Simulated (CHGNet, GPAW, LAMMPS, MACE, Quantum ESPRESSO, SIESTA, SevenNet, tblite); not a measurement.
# Cd23Hg13Se20S16 with crystalline order left by the classical run (72 atoms) in tblite

How near does tblite come to plane waves for Cd23Hg13Se20S16 with crystalline order left by the classical run (72 atoms)?

Method: the method is named at each step, in tblite 0.8.0.

## 1. The starting structure

The cell holds 72 atoms: 23 Cd, 13 Hg, 20 Se and 16 S. Its edges and angles: a = 12.494 Å, b = 12.494 Å, c = 12.494 Å, α = 90.0°, β = 90.0°, γ = 90.0°. 72 atoms (23 Cd, 13 Hg, 20 Se, 16 S) placed at random at 6.2 g/cm³, melted at 2500 K for 10 ps at fixed volume with the Stillinger-Weber II-VI potential (Zhou et al., Phys. Rev. B 88, 085309 (2013)). Quenched from 2500 K to 500 K at 5 K/ps and fixed volume, held 5 ps, then minimised at fixed cell.

The yardstick, on the same geometry:

| Quantity | Value |
| --- | --- |
| method | Kohn-Sham DFT, PBE, SSSP efficiency 1.3.0 pseudopotentials, plane waves (Quantum ESPRESSO 7.5); sssp-pbe-1.3.0-efficiency, cutoffs 60/480 Ry, Γ point |
| r.m.s. force component | 0.3712 eV/Å |
| longest force | 2.729 eV/Å |
| pressure | 1.697 GPa |
| time | 48 min on 1 thread of Arm Neoverse V2, shared host |
| CPU time | 48 min |

## 2. GFN1-xTB

Method: GFN1-xTB tight binding, diagonalisation.

Input file run.py:

```python
import numpy as np
from ase.io import read
from tblite.ase import TBLite

atoms = read("structure.xyz")
atoms.calc = TBLite(method="GFN1-xTB", electronic_temperature=580, accuracy=1.0, max_iterations=250, mixer_damping=0.4, verbosity=1)
energy = atoms.get_potential_energy()
forces = atoms.get_forces()
print(f"energy {energy:.6f} eV")
print("forces (eV/A)")
for i, (a, f) in enumerate(zip(atoms, forces)):
    print(f"{i:4d} {a.symbol:2s} {f[0]:10.5f} {f[1]:10.5f} {f[2]:10.5f}")
stress = -atoms.get_stress(voigt=False) * 160.21766
print("stress (GPa, compression positive)")
for row in stress:
    print(" ".join(f"{x:10.4f}" for x in row))
print("charges (e)")
print(np.array2string(atoms.get_charges(), precision=4, suppress_small=True, max_line_width=110, threshold=100000))
```

Input file structure.xyz:

```xyz
72
Lattice="12.49410 0.00000 0.00000 0.00000 12.49410 0.00000 0.00000 0.00000 12.49410" Properties=species:S:1:pos:R:3 pbc="T T T"
Cd 0.71041 8.28859 9.92956
Cd 9.91094 10.10298 4.26848
Cd 5.22653 7.34328 10.66971
Cd 9.22827 6.29440 2.93336
Cd 7.43561 5.06711 8.00909
Cd 5.16606 11.36963 3.56732
Cd 10.21468 3.09604 4.97702
Cd 1.75505 9.33971 5.08023
Cd 6.86613 0.00750 10.99031
Cd 3.28820 6.44671 7.15824
Cd 11.00106 6.96134 6.67160
Cd 7.82343 9.39556 0.72866
Cd 1.95108 5.18343 12.25047
Cd 4.09632 10.55851 8.43427
Cd 1.17020 5.20854 3.71062
Cd 7.63827 12.25221 7.00994
Cd 4.09232 2.07202 6.25417
Cd 3.23210 10.73443 0.03273
Cd 0.39269 12.41126 2.95460
Cd 6.69034 4.12155 0.01987
Cd 10.96832 11.57716 11.74533
Cd 0.01424 8.46163 1.45831
Cd 4.40092 7.37814 2.25456
Hg 3.50160 2.08302 1.54964
Hg 6.73869 8.32932 5.64321
Hg 5.93570 4.28885 4.15591
Hg 0.89595 1.77903 10.44369
Hg 3.98274 1.95795 10.59675
Hg 9.88246 6.25892 11.23207
Hg 9.73178 2.47646 9.40431
Hg 8.26472 0.96917 2.10288
Hg 11.75720 11.17422 7.91251
Hg 11.28717 3.18200 0.97329
Hg 8.63167 9.10745 9.27824
Hg 1.35661 1.42908 6.78330
Hg 2.96872 4.50075 8.62730
Se 3.27858 8.19888 9.07209
Se 1.05925 6.87550 5.73392
Se 7.80669 10.97507 2.75882
Se 0.42880 3.54845 8.50124
Se 9.30061 3.78334 11.71147
Se 0.02449 5.87972 10.57751
Se 6.14335 1.64660 0.57036
Se 6.64161 5.70830 2.14799
Se 5.75553 5.99804 6.18171
Se 5.18568 8.83445 0.30061
Se 3.34555 3.43250 3.90728
Se 10.07149 4.42966 7.28581
Se 10.86075 0.63408 1.34824
Se 9.94905 7.70399 0.93193
Se 4.38355 8.98913 4.32808
Se 0.67131 9.93881 11.94861
Se 5.56725 3.02157 8.44676
Se 4.38780 4.94417 11.13387
Se 6.65261 9.98204 7.67638
Se 1.83988 11.19371 7.02643
[... 12 atom lines left out ...]
S 11.15623 4.52899 3.14601
S 3.03744 12.18625 2.15061
S 7.66401 6.83477 9.85872
S 9.22602 7.80494 4.97927
```

Started as:

```bash
$ OMP_NUM_THREADS=1 python run.py > output.txt
```

The log of the run:

```text
------------------------------------------------------------
  cycle        total energy    energy error   density error
------------------------------------------------------------
      1     -157.7334150874  -1.5730624E+02   5.7314580E-01
      2     -148.8700508078   8.8633643E+00   5.0133578E-01
      3     -156.7110573809  -7.8410066E+00   3.5903546E-01
      4     -158.6041332688  -1.8930759E+00   2.2976484E-01
      5     -159.4692546585  -8.6512139E-01   1.3030935E-01
      6     -159.9699256565  -5.0067100E-01   6.9889087E-02
      7     -159.9420797592   2.7845897E-02   6.9878914E-02
      8     -160.0996758893  -1.5759613E-01   2.6735617E-02
      9     -160.1036357681  -3.9598788E-03   2.6023786E-02
     10     -160.1202292252  -1.6593457E-02   1.6867074E-02
     11     -160.1254190864  -5.1898613E-03   1.0824534E-02
     12     -160.1261583709  -7.3928447E-04   9.3898844E-03
     13     -160.1282875055  -2.1291346E-03   5.6080018E-03
     14     -160.1290532321  -7.6572667E-04   3.3345997E-03
     15     -160.1293615948  -3.0836267E-04   1.5947737E-03
     16     -160.1294457660  -8.4171204E-05   3.0475667E-04
     17     -160.1294488722  -3.1062017E-06   8.2514458E-05
     18     -160.1294479316   9.4058080E-07   1.8262437E-04
     19     -160.1294489118  -9.8013817E-07   7.1014950E-05
     20     -160.1294490814  -1.6966632E-07   1.2076336E-05
------------------------------------------------------------
energy -4357.344253 eV
forces (eV/A)
   0 Cd    0.00884   -0.15190    0.27171
   1 Cd    0.02079    0.26288   -0.22413
   2 Cd    0.16622    0.35591    0.18860
   3 Cd   -0.13927   -0.13800   -0.14967
   4 Cd    0.48959   -0.02398   -0.25845
   5 Cd    0.09504    0.00494   -0.05438
   6 Cd   -0.19260   -0.20735    0.36147
   7 Cd    0.05382    0.08351   -0.18672
   8 Cd    0.09193   -0.10073    0.14026
   9 Cd    0.18724    1.90471   -1.74647
  10 Cd    0.09151   -0.25901    0.03811
  11 Cd   -0.13844   -0.25338    0.32967
  12 Cd   -0.10825    0.69404    0.02176
  13 Cd   -0.08074   -0.06165   -0.20481
  14 Cd   -0.06041   -0.06605   -0.00269
  15 Cd    0.31659    0.13873   -0.41509
  16 Cd    0.21515   -0.30081   -0.36433
  17 Cd   -0.28616   -0.27915    0.29486
  18 Cd    0.04629   -0.03927    0.09918
  19 Cd    0.19523    0.24235    0.25704
  20 Cd    0.12258   -0.36656    0.45826
  21 Cd   -0.10249   -0.11601   -0.07196
  22 Cd    0.01144   -0.09599   -0.02517
  23 Hg    0.07732   -0.22186    0.50009
[...]
64 S    -0.12685    0.47322   -0.17409
  65 S    -0.18839   -0.27889    0.17308
  66 S     0.00758    0.34040   -0.37801
  67 S     0.07034   -0.37492   -0.15620
  68 S     0.28790    0.14738   -0.16830
  69 S    -0.24832   -0.16132    0.05110
  70 S     0.22447   -0.08045    0.13422
  71 S    -0.20793   -0.06228    0.06850
stress (GPa, compression positive)
   -2.5019     0.9640    -0.2680
    0.9640     1.1084    -0.8843
   -0.2680    -0.8843     1.3478
charges (e)
[ 0.2355  0.3162  0.2626  0.2812  0.232   0.2473  0.2864  0.26    0.3204  0.2018  0.268   0.2633  0.2847
  0.253   0.2714  0.3228  0.1868  0.2649  0.2896  0.2129  0.2928  0.2892  0.2358  0.0285 -0.0194 -0.0268
  0.0624  0.022  -0.0191  0.019   0.0066  0.0764  0.0422  0.0775 -0.0357 -0.0809 -0.1392 -0.1112 -0.129
 -0.0342 -0.0933 -0.1383 -0.0796 -0.137  -0.1031 -0.1406 -0.0891 -0.0801 -0.09   -0.1259 -0.1348 -0.1332
 -0.014  -0.111  -0.0925 -0.0949 -0.2112 -0.2748 -0.3196 -0.2921 -0.2373 -0.2259 -0.239  -0.2246 -0.2561
 -0.2204 -0.2833 -0.2325 -0.2737 -0.3004 -0.2956 -0.274 ]
```

Hardware: 1 thread of Arm Neoverse V2, shared host.

Banners, paths, timers and routine set-up lines are dropped from the logs unmarked, and long logs keep their key lines alone; longer cuts are marked.

Compared with the plane-wave run:

- r.m.s. force component: 0.3315 eV/Å
- r.m.s. difference of force components: 217.4 meV/Å
- longest difference of force vectors: 767.3 meV/Å
- force difference over r.m.s. force: 58.56 %
- slope of forces against the reference's: 0.7271
- correlation of force components: 0.8144
- pressure: -0.0152 GPa
- pressure difference: -1.712 GPa

Length of the force difference by element (eV/Å):

```
element  atoms  mean  most
     Cd     23  0.29  0.50
     Hg     13  0.40  0.77
      S     16  0.32  0.51
     Se     20  0.42  0.64
```

Local excerpt of 13 atoms (numbers count through the whole input) about Hg36, whose charge lies farthest from its element's mean; x, y, z are measured from there.

```
atom      x      y      z  distance (Å)  bonds  Mulliken charge (e)     Fx     Fy  Fz (eV/Å)
Hg36   0.00   0.00   0.00          0.00      3                -0.08   0.13  -1.73       1.45
Cd10   0.32   1.95  -1.47          2.46      3                 0.20   0.19   1.90      -1.75
Se40  -2.54  -0.95  -0.13          2.72      3                -0.03   0.47  -0.28       0.23
Se54   1.42   0.44   2.51          2.91      5                -0.11  -0.70  -0.72       0.40
Se53   2.60  -1.48  -0.18          3.00      4                -0.01  -0.12  -0.73      -0.02
Hg28   1.01  -2.54   1.97          3.37      3                 0.02   0.59   0.11       0.06
Cd17   1.12  -2.43  -2.37          3.58      3                 0.19   0.22  -0.30      -0.36
Se37   0.31   3.70   0.44          3.74      4                -0.14  -0.02   0.02       0.02
Se42  -2.94   1.38   1.95          3.79      3                -0.14  -0.09   0.08      -0.29
Cd13  -1.02   0.68   3.62          3.82      4                 0.28  -0.11   0.69       0.02
Hg27  -2.07  -2.72   1.82          3.87      3                 0.06   0.23   0.16      -0.07
Hg35  -1.61  -3.07  -1.84          3.93      3                -0.04  -0.28  -0.07      -0.32
Se45   2.79   1.50  -2.45          4.00      4                -0.10   0.30  -0.22       0.14
```

Atoms are counted from 1 here, from 0 in the log.

Forces lie 59 % from the reference's.

## 3. Outcome

```json
{"force difference from the reference": "tblite GFN1-xTB, 59 %"}
```

In words: Tight binding differs by 59 % (tblite GFN1-xTB); it is another model, with fitted parameters of its own, and the xTB methods hold dispersion. Its pressure misses by -1.7 GPa. Periodic xTB results under one method name differ between programs and library versions. The reference's pressure holds the uncorrected Pulay stress of its 60 Ry basis, so small pressure differences, and their order, may be the reference's own error. The quench rate of 5 K/ps is many orders above laboratory rates, so the cell is likely richer in defects and strain than a real sample. The network of bonds at the start is that of the classical potential that made the cell, and needn't be the one that DFT or experiment would give. The reference's stress is far from hydrostatic: its diagonal is -1.3, 3.4, 3.0 GPa, compression counted positive. The reference's pressure of 1.7 GPa belongs to a cell and atoms that aren't relaxed at this level. The electronic-structure runs sample only Γ, in a cell whose shortest periodic width is 12 Å, which is coarse for a cell with partly filled levels. Spin–orbit coupling is left out, which matters for the levels of the heavy elements.

[Also dropped from logs without a mark: logging warnings of Python, and SIESTA's first energy breakdown and zero terms.]

[Logs are printed without paths, hosts, clocks, repeated set-up lines and the standing remarks that a program may print on its own settings, such as how far it seeks lower states.]

[Hosts, paths, dates, database ids (printed as entryN), source tags and the programs' standing remarks are cut or masked in the printed files.]
